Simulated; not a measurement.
Computed results, one entry a study.

**Bands by layer and vacuum level of monolayer T-PtS2, strain +3 %**

The cell holds 3 atoms: 2 S and 1 Pt. Cell: a = 3.649 Å, b = 3.649 Å, c = 17.288 Å, α = 90.0°, β = 90.0°, γ = 120.0°. It derives from PtS2. How the cell was made: sheets cut from a layered crystal; 1 sheet; biaxial strain (%): 3.; then relaxed. Regions: L1, 1 atom (1 S); L2, 1 atom (1 Pt); L3, 1 atom (1 S). Vacuum lies along c.

```yaml
method: DFT, PBEsol, plane-wave PAW, scalar-relativistic; PAW set soft_1
program: unnamed code
settings_of_one_run: cutoff 420 eV, 12×12×1 k-mesh, Fermi-Dirac occupations, smearing width 0.02 eV, photon energies (21.2, 60, 600, 1486.7, 8047.8) eV, gaussian fwhm 0.2 eV, lorentzian fwhm at zero 0.1 eV, lorentzian slope 0.03 eV per eV, sample temperature 20 K, light linear, analyser angle 54.7 deg from the beam (unpolarised) or the polarisation (linear), emission gaussian fwhm 0.8 eV, emission angle 60 deg from the normal, DOS method Gaussian, spectral half width 0.08 eV, supercell matrix ([1, 0, 0], [0, 1, 0], [0, 0, 1]), paw, PAW set soft 1
cost: 2 runs, 4.2 s in all on 4 threads of Intel Xeon at 2.60GHz (Ice Lake), shared host (the runs of this entry)
notes: Spin–orbit coupling is left out, which matters for the heavy atoms here. The affinity uses the Kohn–Sham gap, which is too small, so the true affinity is lower and the true ionisation potential usually higher.
ionisation_potential: 6.27 eV
electron_affinity_kohn_sham: 4.73 eV
```

The valence top of monolayer T-PtS2, strain +3 % lies 6.27 eV below the vacuum and the lowest empty level 4.73 eV. The gap on the path is indirect, from a point between K and Γ to a point between Γ and M.

[Logs are printed without paths, hosts, clocks, repeated set-up lines and the standing remarks that a program may print on its own settings, such as how far it seeks lower states.]

[Hosts, paths, dates, database ids (printed as entryN), source tags and the programs' standing remarks are cut or masked in the printed files.]

[Maps of the electrostatic potential energy from the program leave out the sawtooth potential of an applied field or a dipole correction, so their vacuum need not be flat; work functions include it.]
